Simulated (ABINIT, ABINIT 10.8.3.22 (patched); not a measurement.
**MgS (Niningerite): one start, several treatments of the self-energy**

How much does the gap of MgS (Niningerite) depend on the approximation to the self-energy?

Calculated with ABINIT 10.8.3.22 (patched build); PBE and many-body steps on it, plane waves.

## Step 1: Set-up

Symmetry: Fm-3m, No. 225, cubic system. The conventional cell has a = 5.203 Å, b = 5.203 Å, c = 5.203 Å, α = 90.00°, β = 90.00°, γ = 90.00°. Nearest to Mg lie 6 S at 2.60 Å. S has 6 Mg at 2.60 Å nearest. Farther neighbours and most contacts between anions are not listed.

The cell and positions come from the Crystallography Open Database and are kept as given unless a step says otherwise.

## Step 2: Empty states on the mesh, 4×4×4 mesh, 60 bands

This step: ABINIT 10.8.3.22 (patched build); DFT, PBE, plane waves, norm-conserving pseudopotentials.

The sums over transitions need many empty states on a uniform mesh; this step solves for them.

Input file run.abi:

```
acell 3*1.0 Angstrom
rprim 
  0.000000000000 2.601650000000 2.601650000000
  2.601650000000 0.000000000000 2.601650000000
  2.601650000000 2.601650000000 0.000000000000
ntypat 2
znucl 12 16
natom 2
typat 1 2
xred 
  0.000000000000 0.000000000000 0.000000000000
  0.500000000000 0.500000000000 0.500000000000
pp_dirpath "pseudos"
pseudos "Mg.upf, S.upf"
ecut 38
ngkpt 4 4 4
nshiftk 1
shiftk 0 0 0
kptopt 1
chksymbreak 0
iscf -2
irdden 1
istwfk *1
nband 60
nbdbuf 4
tolwfr 1e-09
nstep 60
prtvol 0
indata_prefix "in"
outdata_prefix "out"
tmpdata_prefix "tmp"
```

On the command line:

```console
> abinit run.abi > log
```

Numbers of over 12 decimals in the logs are rounded to 6 here.

Log:

```text
.Version 10.8.3.22 of ABINIT. v10.8.2 released Aug 2026.

 Symmetries : space group Fm -3 m (#225); Bravais cF (face-center cubic)
[... echo of the input left out ...]
== DATASET  1 ==================================================================
-   mpi_nproc: 1, omp_nthreads: -1 (-1 if OMP is not activated)

--- !DatasetInfo
iteration_state: {dtset: 1, }
dimensions: {natom: 2, nkpt: 8, mband: 60, nsppol: 1, nspinor: 1, nspden: 1, mpw: 2698, }
cutoff_energies: {ecut:  38.0, pawecutdg:  -1.0, }
[...]
2.01358    2.01358    2.02281    2.02281    2.02281    2.07200    2.07957    2.07957
   2.07957    2.11608    2.11608    2.11608    2.19274    2.20400    2.20400    2.20400
   2.22312    2.22312    2.32882    2.32910
 prteigrs : prtvol=0 or 1, do not print more k-points.

== END DATASET(S) ==============================================================
================================================================================

 -outvars: echo values of variables after computation  --------
            nband          60
             nkpt           8
          spgroup         225
 [... the other variables as echoed above ...]

 Calculation completed.
```

Wall time 23 s (1 MPI rank of Arm Neoverse V1, shared host); peak memory 0.08 GiB.

This step gave:

| Item | Value |
| --- | --- |
| gap | 2.783 eV |
| k of the valence top | 0, 0, 0 |
| k of the conduction bottom | 0.5, 0.5, 0 |
| least direct gap | 3.711 eV |
| k points computed | 8 |
| lowest point of the top converged band, above the valence top | 55.6946 eV |

On this mesh the gap is 2.783 eV.

The density comes from a self-consistent run that is not shown.

## Step 3: Screening, 4×4×4 mesh, 56 bands, screening to 152.4 eV

The RPA dielectric matrix is built and inverted for each q.

This step: RPA screening on PBE, plane waves, norm-conserving pseudopotentials.

Changes to run.abi since step 2:

```diff
@@ -20,10 +20,11 @@
 chksymbreak 0
-iscf -2
-irdden 1
 istwfk *1
-nband 60
-nbdbuf 4
-tolwfr 1e-09
-nstep 60
-prtvol 0
+occopt 1
+irdwfk 1
+optdriver 3
+nband 56
+ecuteps 5.6
+inclvkb 2
+awtr 1
+symchi 1
 indata_prefix "in"
```

On the command line:

```console
> abinit run.abi > log
```

Log:

```text
.Version 10.8.3.22 of ABINIT. v10.8.2 released Aug 2026.

 Symmetries : space group Fm -3 m (#225); Bravais cF (face-center cubic)
[... echo of the input left out ...]
== DATASET  1 ==================================================================
-   mpi_nproc: 1, omp_nthreads: -1 (-1 if OMP is not activated)

--- !DatasetInfo
iteration_state: {dtset: 1, }
dimensions: {natom: 2, nkpt: 8, mband: 56, nsppol: 1, nspinor: 1, nspden: 1, mpw: 2698, }
cutoff_energies: {ecut:  38.0, pawecutdg:  -1.0, }
electrons: {nelect:   1.60000000E+01, charge:   0.00000000E+00, occopt:   1.00000000E+00, tsmear:   1.00000000E-02, }

 SCREENING: Calculation of the susceptibility and dielectric matrices

 Based on a program developped by R.W. Godby, V. Olevano, G. Onida, and L. Reining.
 Incorporated in ABINIT by V. Olevano, G.-M. Rignanese, and M. Torrent.
.Using double precision arithmetic ; gwpc =  8

[... cell and pseudopotentials left out ...]
--------------------------------------------------------------------------------

 ==== K-mesh for the wavefunctions ====
 Number of points in the irreducible wedge :     8
[... list of points left out ...]
 Together with 48 symmetry operations and time-reversal symmetry
 yields    64 points in the full Brillouin Zone.

 ==== Q-mesh for the screening function ====
 Number of points in the irreducible wedge :     8
[... list of points left out ...]
 Together with 48 symmetry operations and time-reversal symmetry
 yields    64 points in the full Brillouin Zone.

 setmesh: FFT mesh size selected  =    27x   27x   27
          total number of points  =        19683

 vcoul_init : cutoff-mode = AUXILIARY_FUNCTION
 q-points for optical limit:   1
     1)      0.000010    0.000020    0.000030

- screening: taking advantage of time-reversal symmetry
- Maximum band index for partially occupied states nbvw = 8
- Remaining bands to be divided among processors   nbcw = 48
- Number of bands treated by each node ~48

 Number of electrons calculated from density =   16.0000; Expected =   16.0000
 average of density, n =  0.067320
 r_s =    1.5249
 omega_plasma =   25.0282 [eV]

 calculating chi0 at frequencies [eV] :
  1    0.000000E+00    0.000000E+00
  2    0.000000E+00    2.502816E+01

--------------------------------------------------------------------------------
  q-point number  1        q = ( 0.000000, 0.000000, 0.000000) [r.l.u.]
--------------------------------------------------------------------------------
[... chi0 elements left out ...]
 For q-point:  0.000010 0.000020 0.000030
  dielectric constant =   6.0853
  dielectric constant without local fields =   7.0375

  Average fulfillment of the sum rule on Im[epsilon] for q-point    1 :     51.26  [%]
[... wings left out ...]
  q-point number  2        q = ( 0.250000, 0.000000, 0.000000) [r.l.u.]
--------------------------------------------------------------------------------
[... chi0 elements left out ...]
  Average fulfillment of the sum rule on Im[epsilon] for q-point    2 :     61.08  [%]

 [... 6 further q-points ...]
```

Wall time 25 s (1 MPI rank); peak memory 0.22 GiB.

Numbers from this step:

```yaml
eps_infinity_with_local_fields_on_this_mesh_along_the_program_s_q_direction: 6.085
the_same_without_local_fields: 7.037
plasma_frequency: 25.03 eV
plane_waves_in_the_screening_matrix: 169
```

Local fields lower ε∞ by 14 %. On a Γ-centred mesh this coarse the value itself is usually too large, while a short band sum pulls it down.

## Step 4: G0W0, Godby-Needs plasmon pole

The self-energy is evaluated for the states that the input lists, and the levels follow from it, in one-shot runs by the linearised quasiparticle equation.

This step: G0W0 on PBE, plane waves, norm-conserving pseudopotentials.

Changes to run.abi since step 3:

```diff
@@ -23,8 +23,17 @@
 irdwfk 1
-optdriver 3
+optdriver 4
 nband 56
+gwcalctyp 0
+ecutsigx 38
+symsigma 1
+nkptgw 2
+kptgw 
+  0.0000000000 0.0000000000 0.0000000000
+  0.5000000000 0.5000000000 0.0000000000
+bdgw 
+  6 12
+  7 10
 ecuteps 5.6
-inclvkb 2
-awtr 1
-symchi 1
+irdscr 1
+ppmodel 1
 indata_prefix "in"
```

On the command line:

```console
> abinit run.abi > log
```

Log:

```text
.Version 10.8.3.22 of ABINIT. v10.8.2 released Aug 2026.

 Symmetries : space group Fm -3 m (#225); Bravais cF (face-center cubic)
[... echo of the input left out ...]
== DATASET  1 ==================================================================
-   mpi_nproc: 1, omp_nthreads: -1 (-1 if OMP is not activated)

--- !DatasetInfo
iteration_state: {dtset: 1, }
dimensions: {natom: 2, nkpt: 8, mband: 56, nsppol: 1, nspinor: 1, nspden: 1, mpw: 2698, }
cutoff_energies: {ecut:  38.0, pawecutdg:  -1.0, }
electrons: {nelect:   1.60000000E+01, charge:   0.00000000E+00, occopt:   1.00000000E+00, tsmear:   1.00000000E-02, }

 SIGMA: Calculation of the GW corrections

 Based on a program developped by R.W. Godby, V. Olevano, G. Onida, and L. Reining.
 Incorporated in ABINIT by V. Olevano, G.-M. Rignanese, and M. Torrent.
.Using double precision arithmetic ; gwpc =  8

[... cell and pseudopotentials left out ...]
--------------------------------------------------------------------------------

 ==== K-mesh for the wavefunctions ====
 Number of points in the irreducible wedge :     8
[... list of points left out ...]
 Together with 48 symmetry operations and time-reversal symmetry
 yields    64 points in the full Brillouin Zone.

 ==== Q-mesh for screening function ====
 Number of points in the irreducible wedge :     8
[... list of points left out ...]
 Together with 48 symmetry operations and time-reversal symmetry
 yields    64 points in the full Brillouin Zone.

 vcoul_init : cutoff-mode = AUXILIARY_FUNCTION
 q-points for optical limit:   1
     1)      0.000010    0.000020    0.000030
 setmesh: FFT mesh size selected  =    40x   40x   40
          total number of points  =        64000

 Number of electrons calculated from density =   16.0000; Expected =   16.0000
 average of density, n =  0.067320
 r_s =    1.5249
 omega_plasma =   25.0282 [eV]

 === KS Band Gaps ===
  >>>> For spin  1
   Minimum direct gap =   3.7112 [eV], located at k-point      :   0.0000  0.0000  0.0000
   Fundamental gap    =   2.7828 [eV], Top of valence bands at :   0.0000  0.0000  0.0000
                                       Bottom of conduction at :   0.5000  0.5000  0.0000
 SIGMA fundamental parameters:
 PLASMON POLE MODEL  1
 number of plane-waves for SigmaX                 2685
 number of plane-waves for SigmaC and W            169
 number of plane-waves for wavefunctions          2685
 number of bands                                    56
 number of independent spin polarizations            1
 number of spinorial components                      1
 number of k-points in IBZ                           8
 number of q-points in IBZ                           8
 number of symmetry operations                      48
 number of k-points in BZ                           64
 number of q-points in BZ                           64
 number of frequencies for dSigma/dE                 9
 frequency step for dSigma/dE [eV]                0.25
 number of omega for Sigma on real axis              0
 max omega for Sigma on real axis  [eV]           0.00
 zcut for avoiding poles [eV]                     0.10

 EPSILON^-1 parameters (SCR file):
 dimension of the eps^-1 matrix on file            169
 dimension of the eps^-1 matrix used               169
 number of plane-waves for wavefunctions          2685
 number of bands                                    56
 number of q-points in IBZ                           8
 number of frequencies                               2
 number of real frequencies                          1
 number of imag frequencies                          1

 matrix elements of self-energy operator (all in [eV])

 Perturbative Calculation

--- !SelfEnergy_ee
iteration_state: {dtset: 1, }
kpoint     : [   0.000,    0.000,    0.000, ]
spin       : 1
KS_gap     :    3.711
QP_gap     :    5.137
Delta_QP_KS:    1.426
data: !SigmaeeData |
     Band     E0 <VxcDFT>   SigX SigC(E0)      Z dSigC/dE  Sig(E)    E-E0       E
        6   4.279 -13.386 -16.440   2.000   0.785  -0.274 -14.214  -0.828   3.452
        7   4.279 -13.386 -16.440   2.000   0.785  -0.274 -14.214  -0.828   3.452
        8   4.279 -13.386 -16.440   2.000   0.785  -0.274 -14.214  -0.828   3.452
        9   7.991 -10.980  -6.301  -3.941   0.811  -0.233 -10.382   0.598   8.589
       10  12.231  -9.541  -4.457  -4.165   0.813  -0.230  -8.794   0.747  12.977
       11  12.231  -9.541  -4.457  -4.165   0.813  -0.230  -8.794   0.747  12.977
       12  12.231  -9.541  -4.457  -4.165   0.813  -0.230  -8.794   0.747  12.977

--- !SelfEnergy_ee
iteration_state: {dtset: 1, }
kpoint     : [   0.500,    0.500,    0.000, ]
spin       : 1
KS_gap     :    4.460
QP_gap     :    6.058
Delta_QP_KS:    1.598
data: !SigmaeeData |
     Band     E0 <VxcDFT>   SigX SigC(E0)      Z dSigC/dE  Sig(E)    E-E0       E
        7   2.602 -12.484 -16.090   2.368   0.781  -0.280 -13.452  -0.968   1.634
        8   2.602 -12.484 -16.090   2.368   0.781  -0.280 -13.452  -0.968   1.634
        9   7.062 -10.394  -6.090  -3.535   0.820  -0.220  -9.764   0.630   7.692
       10   8.689  -8.665  -4.411  -3.661   0.823  -0.214  -8.177   0.488   9.177

== END DATASET(S) ==============================================================
================================================================================

 -outvars: echo values of variables after computation  --------
           etotal      0.0000000000E+00
            nband          56
             nkpt           8
          spgroup         225
 [... the other variables as echoed above ...]

 Calculation completed.
```

Run time: 12 s. Hardware: 1 MPI rank; peak memory 0.24 GiB.

Numbers from this step:

```
G0W0 gap on the points computed              : 4.24 eV
starting gap on the mesh                     : 2.783 eV
k of the valence top                         : 0, 0, 0
k of the conduction bottom                   : 0.5, 0.5, 0
Z at the valence top                         : 0.785
Z at the conduction bottom                   : 0.82
least direct G0W0 gap on the computed points : 5.137 eV
```

The gap on the mesh goes from 2.78 eV to 4.24 eV, a correction of +1.46 eV.

## Step 5: G0W0, Hybertsen-Louie plasmon pole

Changes to run.abi since step 4:

```diff
@@ -37,3 +37,3 @@
 irdscr 1
-ppmodel 1
+ppmodel 2
 indata_prefix "in"
```

On the command line:

```console
> abinit run.abi > log
```

Log:

```text
.Version 10.8.3.22 of ABINIT. v10.8.2 released Aug 2026.

 Symmetries : space group Fm -3 m (#225); Bravais cF (face-center cubic)
[... echo of the input left out ...]
== DATASET  1 ==================================================================
-   mpi_nproc: 1, omp_nthreads: -1 (-1 if OMP is not activated)

--- !DatasetInfo
iteration_state: {dtset: 1, }
dimensions: {natom: 2, nkpt: 8, mband: 56, nsppol: 1, nspinor: 1, nspden: 1, mpw: 2698, }
cutoff_energies: {ecut:  38.0, pawecutdg:  -1.0, }
electrons: {nelect:   1.60000000E+01, charge:   0.00000000E+00, occopt:   1.00000000E+00, tsmear:   1.00000000E-02, }

 SIGMA: Calculation of the GW corrections

 Based on a program developped by R.W. Godby, V. Olevano, G. Onida, and L. Reining.
 Incorporated in ABINIT by V. Olevano, G.-M. Rignanese, and M. Torrent.
.Using double precision arithmetic ; gwpc =  8

[... cell and pseudopotentials left out ...]
--------------------------------------------------------------------------------

 ==== K-mesh for the wavefunctions ====
 Number of points in the irreducible wedge :     8
[... list of points left out ...]
 Together with 48 symmetry operations and time-reversal symmetry
 yields    64 points in the full Brillouin Zone.

 ==== Q-mesh for screening function ====
 Number of points in the irreducible wedge :     8
[... list of points left out ...]
 Together with 48 symmetry operations and time-reversal symmetry
 yields    64 points in the full Brillouin Zone.

 vcoul_init : cutoff-mode = AUXILIARY_FUNCTION
 q-points for optical limit:   1
     1)      0.000010    0.000020    0.000030
 setmesh: FFT mesh size selected  =    40x   40x   40
          total number of points  =        64000

 Number of electrons calculated from density =   16.0000; Expected =   16.0000
[...]
number of omega for Sigma on real axis              0
 max omega for Sigma on real axis  [eV]           0.00
 zcut for avoiding poles [eV]                     0.10

 EPSILON^-1 parameters (SCR file):
 dimension of the eps^-1 matrix on file            169
 dimension of the eps^-1 matrix used               169
 number of plane-waves for wavefunctions          2685
 number of bands                                    56
 number of q-points in IBZ                           8
 number of frequencies                               2
 number of real frequencies                          1
 number of imag frequencies                          1

 matrix elements of self-energy operator (all in [eV])

 Perturbative Calculation

--- !SelfEnergy_ee
iteration_state: {dtset: 1, }
kpoint     : [   0.000,    0.000,    0.000, ]
spin       : 1
KS_gap     :    3.711
QP_gap     :    4.907
Delta_QP_KS:    1.196
data: !SigmaeeData |
     Band     E0 <VxcDFT>   SigX SigC(E0)      Z dSigC/dE  Sig(E)    E-E0       E
        6   4.279 -13.386 -16.440   1.864   0.852  -0.174 -14.400  -1.014   3.265
        7   4.279 -13.386 -16.440   1.864   0.852  -0.174 -14.400  -1.014   3.265
        8   4.279 -13.386 -16.440   1.864   0.852  -0.174 -14.400  -1.014   3.265
[...]
--- !SelfEnergy_ee
iteration_state: {dtset: 1, }
kpoint     : [   0.500,    0.500,    0.000, ]
spin       : 1
KS_gap     :    4.460
QP_gap     :    5.689
Delta_QP_KS:    1.229
data: !SigmaeeData |
     Band     E0 <VxcDFT>   SigX SigC(E0)      Z dSigC/dE  Sig(E)    E-E0       E
[...]
9   7.062 -10.394  -6.090  -4.341   0.860  -0.163 -10.426  -0.032   7.030
       10   8.689  -8.665  -4.411  -4.064   0.866  -0.154  -8.500   0.165   8.854

== END DATASET(S) ==============================================================
================================================================================

 -outvars: echo values of variables after computation  --------
           etotal      0.0000000000E+00
            nband          56
             nkpt           8
          spgroup         225
 [... the other variables as echoed above ...]

 Calculation completed.
```

Run time: 11 s. Hardware: 1 MPI rank; peak memory 0.24 GiB.

This step gave:

```yaml
g0w0_gap_on_the_points_computed: 3.765 eV
starting_gap_on_the_mesh: 2.783 eV
k_of_the_valence_top: 0, 0, 0
k_of_the_conduction_bottom: 0.5, 0.5, 0
z_at_the_valence_top: 0.852
z_at_the_conduction_bottom: 0.86
least_direct_g0w0_gap_on_the_computed_points: 4.907 eV
```

Against G0W0 in ABINIT (4×4×4 mesh, 56 bands, screening to 152.4 eV, Godby-Needs plasmon pole), the gap moves by −0.475 eV.

## Step 6: G0W0, von der Linden-Horsch plasmon pole

Changes to run.abi since step 5:

```diff
@@ -37,3 +37,3 @@
 irdscr 1
-ppmodel 2
+ppmodel 3
 indata_prefix "in"
```

On the command line:

```console
> abinit run.abi > log
```

Log:

```text
.Version 10.8.3.22 of ABINIT. v10.8.2 released Aug 2026.

 Symmetries : space group Fm -3 m (#225); Bravais cF (face-center cubic)
[... echo of the input left out ...]
== DATASET  1 ==================================================================
-   mpi_nproc: 1, omp_nthreads: -1 (-1 if OMP is not activated)

--- !DatasetInfo
iteration_state: {dtset: 1, }
dimensions: {natom: 2, nkpt: 8, mband: 56, nsppol: 1, nspinor: 1, nspden: 1, mpw: 2698, }
cutoff_energies: {ecut:  38.0, pawecutdg:  -1.0, }
[...]
Band     E0 <VxcDFT>   SigX SigC(E0)      Z dSigC/dE  Sig(E)    E-E0       E
[...]
9   7.062 -10.394  -6.090  -3.886   0.865  -0.156 -10.032   0.362   7.424
       10   8.689  -8.665  -4.411  -4.046   0.869  -0.151  -8.485   0.181   8.869

== END DATASET(S) ==============================================================
================================================================================

 -outvars: echo values of variables after computation  --------
           etotal      0.0000000000E+00
            nband          56
             nkpt           8
          spgroup         225
 [... the other variables as echoed above ...]

 Calculation completed.
```

The job ended after 5.8 s (1 MPI rank; peak memory 0.24 GiB).

Numbers from this step:

| Quantity | Value |
| --- | --- |
| G0W0 gap on the points computed | 4.284 eV |
| starting gap on the mesh | 2.783 eV |
| k of the valence top | 0, 0, 0 |
| k of the conduction bottom | 0.5, 0.5, 0 |
| least direct G0W0 gap on the computed points | 5.198 eV |

Against G0W0 in ABINIT (4×4×4 mesh, 56 bands, screening to 152.4 eV, Godby-Needs plasmon pole), the gap moves by +0.044 eV.

(Continued in part 2 of 3.)

[Paths, hosts, dates, memory and timing lines, banners, echoed tables and standing remarks are left out of the program output.]

[Logs are printed without paths, hosts, clocks, repeated set-up lines and the standing remarks that a program may print on its own settings, such as how far it seeks lower states.]

[Runs of the session that timed out or met a known fault of the program may be left out.]

[Hosts, paths, dates, database ids (printed as entryN), source tags and the programs' standing remarks are cut or masked in the printed files.]

[G0W0 gaps are taken among the corrected bands and points alone; a level outside them can change the order at an edge.]

[Where the unnamed code stands beside ABINIT at settings called matched, ABINIT's density can come from a denser mesh and the files from another edition; pairs whose starting gaps differed by over 0.03 eV were left out, so agreement reads better than it is.]
